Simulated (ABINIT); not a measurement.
# A GW chain in ABINIT: Ca2Pb (Fm-3m)

Wanted: ground state, empty states, screening and self-energy for Ca2Pb (Fm-3m).

Program: ABINIT 10.8.3. Level of theory: LDA and many-body steps on it, plane waves. Results are calculated unless marked as measured.

**1. The structure**

The structure is cubic, space group Fm-3m (No. 225). Conventional cell: a = 7.603 Å, b = 7.603 Å, c = 7.603 Å, α = 90.00°, β = 90.00°, γ = 90.00°. Nearest to Ca lie 4 Pb at 3.29 Å. Nearest to Pb lie 8 Ca at 3.29 Å. Farther neighbours are not listed.

The cell and positions are those that the Materials Project relaxed with its own functionals (PBE, PBE+U or r2SCAN), kept fixed. Spin-orbit coupling is left out unless a step names it.

**2. Ground state**

This step: ABINIT 10.8.3; DFT, LDA, plane waves, norm-conserving pseudopotentials.

The ground-state density comes first.

Contents of run.abi:

```
acell 3*1.0 Angstrom
rprim 
  0.000000000000 3.801573480000 3.801573480000
  3.801573480000 0.000000000000 3.801573480000
  3.801573480000 3.801573480000 0.000000000000
ntypat 2
znucl 20 82
natom 3
typat 1 1 2
xred 
  0.750000000000 0.750000000000 0.750000000000
  0.250000000000 0.250000000000 0.250000000000
  0.000000000000 0.000000000000 0.000000000000
pp_dirpath "pseudos"
pseudos "Ca.upf, Pb.upf"
ecut 30
ngkpt 6 6 6
nshiftk 1
shiftk 0 0 0
kptopt 1
chksymbreak 0
nband 22
occopt 1
tolvrs 1e-10
nstep 60
prtwf 0
optforces 0
optstress 0
indata_prefix "in"
outdata_prefix "out"
tmpdata_prefix "tmp"
```

Launch:

```
$ OMP_NUM_THREADS=1 mpirun -n 4 abinit run.abi > log
```

Numbers of over 12 decimals in the logs are rounded to 6 here.

Output:

```text
.Version 10.8.3 of ABINIT. v10.8.2 released Aug 2026.

 Symmetries : space group Fm -3 m (#225); Bravais cF (face-center cubic)
================================================================================
 Values of the parameters that define the memory need of the present run
     intxc =       0    ionmov =       0      iscf =       7    lmnmax =       6
     lnmax =       6     mgfft =      54  mpssoang =       3    mqgrid =    3001
     natom =       3  nloc_mem =       1    nspden =       1   nspinor =       1
    nsppol =       1      nsym =      48    n1xccc =    2501    ntypat =       2
    occopt =       1   xclevel =       1
-    mband =          22        mffmem =           1         mkmem =           4
       mpw =        5846          nfft =      157464          nkpt =          16
================================================================================
  Rough estimation (10% accuracy) of disk space for files :
================================================================================

--------------------------------------------------------------------------------
------------- Echo of variables that govern the present computation ------------
--------------------------------------------------------------------------------
 -outvars: echo values of preprocessed input variables --------
            acell      1.8897261259E+00  1.8897261259E+00  1.8897261259E+00 Bohr

      chksymbreak           0
             ecut      3.00000000E+01 Hartree
-          fftalg         312

              ixc       -1012
              kpt      0.00000000E+00  0.00000000E+00  0.00000000E+00
                       1.66666667E-01  0.00000000E+00  0.00000000E+00
                       3.33333333E-01  0.00000000E+00  0.00000000E+00
                       5.00000000E-01  0.00000000E+00  0.00000000E+00
                       1.66666667E-01  1.66666667E-01  0.00000000E+00
                       3.33333333E-01  1.66666667E-01  0.00000000E+00
                       5.00000000E-01  1.66666667E-01  0.00000000E+00
                      -3.33333333E-01  1.66666667E-01  0.00000000E+00
                      -1.66666667E-01  1.66666667E-01  0.00000000E+00
   [... 5 further rows ...]
                      -3.33333333E-01  3.33333333E-01  1.66666667E-01
                      -3.33333333E-01  5.00000000E-01  1.66666667E-01
         kptrlatt        6    0    0      0    6    0      0    0    6
          kptrlen      6.09576905E+01
P           mkmem           4
            natom           3
            nband          22
            ngfft          54      54      54
             nkpt          16
            nstep          60
             nsym          48
           ntypat           2
              occ      2.000000  2.000000  2.000000  2.000000  2.000000  2.000000
                       2.000000  2.000000  2.000000  2.000000  2.000000  2.000000
                       2.000000  2.000000  2.000000  2.000000  2.000000  0.000000
                       0.000000  0.000000  0.000000  0.000000
        optforces           0
        optstress           0
            prtwf           0
            rprim      0.0000000000E+00  3.8015734800E+00  3.8015734800E+00
[...]
spgroup         225

           tolvrs      1.00000000E-10

             xred      7.5000000000E-01  7.5000000000E-01  7.5000000000E-01
[...]
znucl       20.00000   82.00000

================================================================================

 chkinp: Checking input parameters for consistency.

================================================================================
== DATASET  1 ==================================================================
-   mpi_nproc: 4, omp_nthreads: 1 (-1 if OMP is not activated)

--- !DatasetInfo
iteration_state: {dtset: 1, }
dimensions: {natom: 3, nkpt: 16, mband: 22, nsppol: 1, nspinor: 1, nspden: 1, mpw: 5846, }
cutoff_energies: {ecut:  30.0, pawecutdg:  -1.0, }
electrons: {nelect:   3.40000000E+01, charge:   0.00000000E+00, occopt:   1.00000000E+00, tsmear:   1.00000000E-02, }

 Real(R)+Recip(G) space primitive vectors, cartesian coordinates (Bohr,Bohr^-1):
 R(1)=  0.0000000  7.1839327  7.1839327  G(1)= -0.0695998  0.0695998  0.0695998
 R(2)=  7.1839327  0.0000000  7.1839327  G(2)=  0.0695998 -0.0695998  0.0695998
 R(3)=  7.1839327  7.1839327  0.0000000  G(3)=  0.0695998  0.0695998 -0.0695998
 Unit cell volume ucvol=  7.4150958E+02 bohr^3
 Angles (23,13,12)=  6.00000000E+01  6.00000000E+01  6.00000000E+01 degrees

 getcut: wavevector=  0.0000  0.0000  0.0000  ngfft=  54  54  54
         ecut(hartree)=     30.000   => boxcut(ratio)=   2.15645

--- Pseudopotential description ------------------------------------------------
- Ca Generated using ONCVPSP code by D. R. Hamann
- 20.00000  10.00000  180309                  znucl, zion, pspdat
12 -1012 2 -1 1724                            pspcod,pspxc,lmax,lloc,mmax
     nproj     2     2     2
  pspatm : epsatm=   12.51424511
         --- l  ekb(1:nproj) -->
[...]
pspatm: atomic psp has been read  and splines computed

- Pb Generated using ONCVPSP code by D. R. Hamann
- 82.00000  14.00000  180309                  znucl, zion, pspdat
12 -1012 2 -1 1638                            pspcod,pspxc,lmax,lloc,mmax
     nproj     2     2     2
  pspatm : epsatm=   44.14136491
         --- l  ekb(1:nproj) -->
[...]
pspatm: atomic psp has been read  and splines computed

   2.35177507E+03                                ecore*ucvol(ha*bohr**3)
--------------------------------------------------------------------------------

_setup2: Arith. and geom. avg. npw (full set) are    5817.458    5817.437

================================================================================

--- !BeginCycle
iteration_state: {dtset: 1, }
solver: {iscf: 7, nstep: 60, nline: 4, wfoptalg: 0, }
tolerances: {tolvrs: 1.00E-10, }

     iter   Etot(hartree)      deltaE(h)  residm     vres2
 ETOT  1  -147.32749478006    -1.473E+02 4.056E-01 1.102E+02
 ETOT  2  -147.67216872077    -3.447E-01 7.743E-03 7.699E+00
 ETOT  3  -147.67330840397    -1.140E-03 2.953E-03 1.745E+00
 ETOT  4  -147.67349458621    -1.862E-04 1.612E-03 3.946E-01
 ETOT  5  -147.67352833853    -3.375E-05 1.428E-03 7.488E-03
 ETOT  6  -147.67353126771    -2.929E-06 1.640E-03 3.583E-04
 ETOT  7  -147.67353175944    -4.917E-07 1.006E-03 4.641E-05
 ETOT  8  -147.67353185659    -9.715E-08 1.367E-03 4.913E-06
 ETOT  9  -147.67353187584    -1.925E-08 9.775E-04 7.868E-07
 ETOT 10  -147.67353187975    -3.915E-09 8.691E-04 1.209E-07
 ETOT 11  -147.67353188055    -7.941E-10 7.542E-04 4.045E-08
 ETOT 12  -147.67353188070    -1.574E-10 5.934E-04 7.228E-10
 ETOT 13  -147.67353188075    -4.357E-11 4.824E-04 9.545E-10
 ETOT 14  -147.67353188075    -1.791E-12 3.545E-04 1.777E-11

 At SCF step   14       vres2   =  1.78E-11 < tolvrs=  1.00E-10 =>converged.

--- !ResultsGS
iteration_state: {dtset: 1, }
comment   : Summary of ground state results
lattice_vectors:
- [  0.0000000,   7.1839327,   7.1839327, ]
- [  7.1839327,   0.0000000,   7.1839327, ]
- [  7.1839327,   7.1839327,   0.0000000, ]
lattice_lengths: [  10.15962,   10.15962,   10.15962, ]
lattice_angles: [ 60.000,  60.000,  60.000, ] # degrees, (23, 13, 12)
lattice_volume:   7.4150958E+02
convergence: {deltae: -1.791E-12, res2:  1.777E-11, residm:  3.545E-04, diffor:  0.000E+00, }
etotal    :  -1.47673532E+02
entropy   :   0.00000000E+00
fermie    :   1.20238230E-01
cartesian_stress_tensor: null
pressure_GPa: null
xred      :
- [  7.5000E-01,   7.5000E-01,   7.5000E-01, Ca]
- [  2.5000E-01,   2.5000E-01,   2.5000E-01, Ca]
- [  0.0000E+00,   0.0000E+00,   0.0000E+00, Pb]
cartesian_forces: null
force_length_stats: {min: null, max: null, mean: null, }

 Integrated electronic density in atomic spheres:
 ------------------------------------------------
 Atom  Sphere_radius  Integrated_density
[...]
2        2.00000          7.56899215
    3        2.00000         10.05772113
================================================================================

 ----iterations are completed or convergence reached----

 Mean square residual over all n,k,spin=   57.621E-07; max=  35.451E-05
 reduced coordinates (array xred) for    3 atoms
       0.750000000000      0.750000000000      0.750000000000
       0.250000000000      0.250000000000      0.250000000000
       0.000000000000      0.000000000000      0.000000000000
 rms dE/dt=  0.0000E+00; max dE/dt=  0.0000E+00; dE/dt below (all hartree)
    1       0.000000000000      0.000000000000      0.000000000000
    2       0.000000000000      0.000000000000      0.000000000000
    3       0.000000000000      0.000000000000      0.000000000000

 cartesian coordinates (angstrom) at end:
    1      5.702360     5.702360     5.702360
    2      1.900787     1.900787     1.900787
    3      0.000000     0.000000     0.000000
 length scales=  1.889726125908  1.889726125908  1.889726125908 bohr
              =  1.000000000000  1.000000000000  1.000000000000 angstroms
 prteigrs : about to open file out_EIG
 Fermi (or HOMO) energy (hartree) =   0.12024   Average Vxc (hartree)=  -0.32053
 Eigenvalues (hartree) for nkpt=  16  k points:
 kpt#   1, nband= 22, wtk=  0.00463, kpt=  0.0000  0.0000  0.0000 (reduced coord)
  -1.37516   -1.37436   -0.68701   -0.68701   -0.68701   -0.68388   -0.68388   -0.68388
  -0.44264   -0.44264   -0.44264   -0.44146   -0.44146   -0.16692    0.11230    0.11230
   0.11230    0.15274    0.18699    0.18699    0.28457    0.28699
 prteigrs : prtvol=0 or 1, do not print more k-points.

--- !EnergyTerms
iteration_state     : {dtset: 1, }
comment             : Components of total free energy in Hartree
kinetic             :  6.07045076310448E+01
hartree             :  3.74844660537311E+01
xc                  : -3.42487637913495E+01
Ewald energy        : -8.63954395408478E+01
psp_core            :  3.17160444284959E+00
local_psp           : -1.20592750409819E+02
non_local_psp       : -7.79715626635936E+00
total_energy        : -1.47673531880750E+02
total_energy_eV     : -4.01840151431527E+03
band_energy         : -1.78947651203812E+01

== END DATASET(S) ==============================================================
================================================================================

 -outvars: echo values of variables after computation  --------
           etotal     -1.4767353188E+02
            nband          22
             nkpt          16
          spgroup         225
 [... the other variables as echoed above ...]

 Calculation completed.
```

It took 27 s on 4 MPI ranks of Arm Neoverse V2, shared host; peak memory 0.41 GiB; 1.7 min of CPU time.

This step gave:

| Property | Result |
| --- | --- |
| total energy | -4018.4015 eV |
| gap | 0.6721 eV |
| k of the valence top | 0.5, 0, 0 |
| k of the conduction bottom | 0.5, 0.5, 0 |
| least direct gap | 0.7222 eV |

The gap is indirect, with the least direct gap 0.05 eV higher.

**3. Empty states on the mesh, 2×2×2 mesh, 68 bands**

The sums over transitions need many empty states on a uniform mesh; this step solves for them.

Edit run.abi of step 2 so:

```diff
@@ -16,3 +16,3 @@
 ecut 30
-ngkpt 6 6 6
+ngkpt 2 2 2
 nshiftk 1
@@ -21,9 +21,10 @@
 chksymbreak 0
-nband 22
-occopt 1
-tolvrs 1e-10
+iscf -2
+irdden 1
+istwfk *1
+nband 68
+nbdbuf 6
+tolwfr 1e-09
 nstep 60
-prtwf 0
-optforces 0
-optstress 0
+prtvol 0
 indata_prefix "in"
```

Output:

```text
.Version 10.8.3 of ABINIT. v10.8.2 released Aug 2026.

 Symmetries : space group Fm -3 m (#225); Bravais cF (face-center cubic)
[... echo of the input left out ...]
== DATASET  1 ==================================================================
-   mpi_nproc: 4, omp_nthreads: 1 (-1 if OMP is not activated)
-    --> not optimal distribution: autoparal keyword recommended in input file <--

--- !DatasetInfo
iteration_state: {dtset: 1, }
dimensions: {natom: 3, nkpt: 3, mband: 68, nsppol: 1, nspinor: 1, nspden: 1, mpw: 5817, }
cutoff_energies: {ecut:  30.0, pawecutdg:  -1.0, }
electrons: {nelect:   3.40000000E+01, charge:   0.00000000E+00, occopt:   1.00000000E+00, tsmear:   1.00000000E-02, }

 Real(R)+Recip(G) space primitive vectors, cartesian coordinates (Bohr,Bohr^-1):
 R(1)=  0.0000000  7.1839327  7.1839327  G(1)= -0.0695998  0.0695998  0.0695998
 R(2)=  7.1839327  0.0000000  7.1839327  G(2)=  0.0695998 -0.0695998  0.0695998
 R(3)=  7.1839327  7.1839327  0.0000000  G(3)=  0.0695998  0.0695998 -0.0695998
 Unit cell volume ucvol=  7.4150958E+02 bohr^3
 Angles (23,13,12)=  6.00000000E+01  6.00000000E+01  6.00000000E+01 degrees

 getcut: wavevector=  0.0000  0.0000  0.0000  ngfft=  54  54  54
         ecut(hartree)=     30.000   => boxcut(ratio)=   2.15645

--- Pseudopotential description ------------------------------------------------
- Ca Generated using ONCVPSP code by D. R. Hamann
- 20.00000  10.00000  180309                  znucl, zion, pspdat
12 -1012 2 -1 1724                            pspcod,pspxc,lmax,lloc,mmax
     nproj     2     2     2
  pspatm : epsatm=   12.51424511
         --- l  ekb(1:nproj) -->
             0   10.026170    0.975458
             1    2.942990    0.445396
             2   -3.490458   -1.115963
 pspatm: atomic psp has been read  and splines computed

- Pb Generated using ONCVPSP code by D. R. Hamann
- 82.00000  14.00000  180309                  znucl, zion, pspdat
12 -1012 2 -1 1638                            pspcod,pspxc,lmax,lloc,mmax
     nproj     2     2     2
  pspatm : epsatm=   44.14136491
         --- l  ekb(1:nproj) -->
[...]
pspatm: atomic psp has been read  and splines computed

--------------------------------------------------------------------------------

================================================================================
 prteigrs : about to open file out_EIG
 Non-SCF case, kpt    1 (  0.00000  0.00000  0.00000), residuals and eigenvalues=
  6.82E-10  3.98E-10  6.33E-10  7.30E-10  9.27E-10  1.31E-10  3.43E-10  4.70E-10
  3.40E-10  5.18E-10  8.87E-10  2.68E-10  7.24E-10  1.80E-10  5.06E-10  7.89E-10
  9.43E-10  7.20E-10  2.10E-10  3.95E-10  3.62E-10  5.20E-10  6.40E-10  3.04E-10
[...]
2.70E-09  3.44E-04  3.46E-08  1.38E-07
 -1.3752E+00 -1.3744E+00 -6.8701E-01 -6.8701E-01 -6.8701E-01 -6.8388E-01
 -6.8388E-01 -6.8388E-01 -4.4264E-01 -4.4264E-01 -4.4264E-01 -4.4146E-01
 -4.4146E-01 -1.6692E-01  1.1230E-01  1.1230E-01  1.1230E-01  1.5274E-01
[...]
9.3988E-01  9.3988E-01  9.4839E-01  9.4839E-01  9.4839E-01  9.5890E-01
  9.5890E-01  9.5890E-01  9.8757E-01  1.0095E+00  1.0514E+00  1.0525E+00
  1.0706E+00  1.0706E+00
 prteigrs : prtvol=0 or 1, do not print more k-points.

--- !ResultsGS
iteration_state: {dtset: 1, }
comment   : Summary of ground state results
lattice_vectors:
- [  0.0000000,   7.1839327,   7.1839327, ]
- [  7.1839327,   0.0000000,   7.1839327, ]
- [  7.1839327,   7.1839327,   0.0000000, ]
lattice_lengths: [  10.15962,   10.15962,   10.15962, ]
lattice_angles: [ 60.000,  60.000,  60.000, ] # degrees, (23, 13, 12)
lattice_volume:   7.4150958E+02
convergence: {deltae:  0.000E+00, res2:  0.000E+00, residm:  9.963E-10, diffor:  0.000E+00, }
etotal    :  -1.47673532E+02
entropy   :   0.00000000E+00
fermie    :   1.20238230E-01
cartesian_stress_tensor: null
pressure_GPa: null
xred      :
- [  7.5000E-01,   7.5000E-01,   7.5000E-01, Ca]
- [  2.5000E-01,   2.5000E-01,   2.5000E-01, Ca]
- [  0.0000E+00,   0.0000E+00,   0.0000E+00, Pb]
cartesian_forces: null
force_length_stats: {min: null, max: null, mean: null, }

 Integrated electronic density in atomic spheres:
 ------------------------------------------------
 Atom  Sphere_radius  Integrated_density
[...]
================================================================================

 ----iterations are completed or convergence reached----

 Mean square residual over all n,k,spin=   51.327E-11; max=  99.630E-11
 reduced coordinates (array xred) for    3 atoms
[...]
0.250000000000      0.250000000000      0.250000000000
       0.000000000000      0.000000000000      0.000000000000

 cartesian coordinates (angstrom) at end:
    1      5.702360     5.702360     5.702360
    2      1.900787     1.900787     1.900787
    3      0.000000     0.000000     0.000000
 length scales=  1.889726125908  1.889726125908  1.889726125908 bohr
              =  1.000000000000  1.000000000000  1.000000000000 angstroms
 prteigrs : about to open file out_EIG
 Eigenvalues (hartree) for nkpt=   3  k points:
 kpt#   1, nband= 68, wtk=  0.12500, kpt=  0.0000  0.0000  0.0000 (reduced coord)
[...]
0.83620    0.93326    0.93326    0.93326    0.93382    0.93988    0.93988    0.93988
   0.94839    0.94839    0.94839    0.95890    0.95890    0.95890    0.98757    1.00946
   1.05136    1.05249    1.07063    1.07063
 prteigrs : prtvol=0 or 1, do not print more k-points.

== END DATASET(S) ==============================================================
================================================================================

 -outvars: echo values of variables after computation  --------
            nband          68
             nkpt           3
          spgroup         225
 [... the other variables as echoed above ...]

 Calculation completed.
```

It took 11 s on 4 MPI ranks; peak memory 0.32 GiB.

Numbers from this step:

```
gap                                                           : 0.6721 eV
k of the valence top                                          : 0.5, 0, 0
k of the conduction bottom                                    : 0.5, 0.5, 0
least direct gap                                              : 0.7222 eV
k points computed                                             : 3
lowest point of the top converged band, above the valence top : 22.82 eV
```

On this mesh the gap is 0.672 eV.

(Continued in part 2 of 2.)

[Paths, hosts, dates, memory and timing lines, banners, echoed tables and standing remarks are left out of the program output.]

[Logs are printed without paths, hosts, clocks, repeated set-up lines and the standing remarks that a program may print on its own settings, such as how far it seeks lower states.]

[Runs of the session that timed out or met a known fault of the program may be left out.]

[Hosts, paths, dates, database ids (printed as entryN), source tags and the programs' standing remarks are cut or masked in the printed files.]

[G0W0 gaps are taken among the corrected bands and points alone; a level outside them can change the order at an edge.]

[Where the unnamed code stands beside ABINIT at settings called matched, ABINIT's density can come from a denser mesh and the files from another edition; pairs whose starting gaps differed by over 0.03 eV were left out, so agreement reads better than it is.]
